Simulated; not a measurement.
# Direct or indirect: WS2 sheet (P-6m2)

```
CELL_PARAMETERS angstrom
3.18836 0.00000 0.00000
1.59418 2.76120 0.00000
0.00000 0.00000 18.14000
ATOMIC_POSITIONS crystal
W 0.66667 0.66667 0.50000
S 0.00000 0.00000 0.41346
S 0.00000 0.00000 0.58654
```

Method: PBE, independent particles, without spin-orbit coupling, line width 0.1 eV (Gaussian). The band structure gives a fundamental gap of 1.80 eV. The spectrum of vertical transitions near the edge:

| E (eV) | absorbance (%), E ∥ xy |
| --- | --- |
| 1.32 | 0.00 |
| 1.44 | 0.00 |
| 1.56 | 0.00 |
| 1.68 | 0.21 |
| 1.80 | 2.10 |
| 1.92 | 4.06 |
| 2.04 | 4.21 |
| 2.16 | 4.14 |
| 2.28 | 4.14 |
| 2.40 | 4.18 |
| 2.52 | 4.68 |
| 2.64 | 10.53 |
| 2.76 | 17.45 |
| 2.88 | 18.48 |
| 3.00 | 24.14 |

(1) Is the gap direct or indirect, and about where do vertical transitions set in?

Answers

(1) Direct: the band path has its least direct gap at the fundamental one, 1.80 eV, and the curves rise from there. Lines are broadened by 0.1 eV, which spreads the edge.

Cells made by substitution are models, which may or may not match a known phase.

Wall times of the underlying runs (PBE, WS2, 3 atoms, k-mesh 10×10×1, cutoff 420 eV), all on 4 threads of AMD EPYC 9R45 (Zen 5), shared host:

| run | dense mesh | wall time |
| --- | --- | --- |
| cell relaxation | – | 3.1 s |
| SCF and bands | – | 1 s |
| SCF and optical response | 18×18×1 | 7.4 s |

[Logs are printed without paths, hosts, clocks, repeated set-up lines and the standing remarks that a program may print on its own settings, such as how far it seeks lower states.]
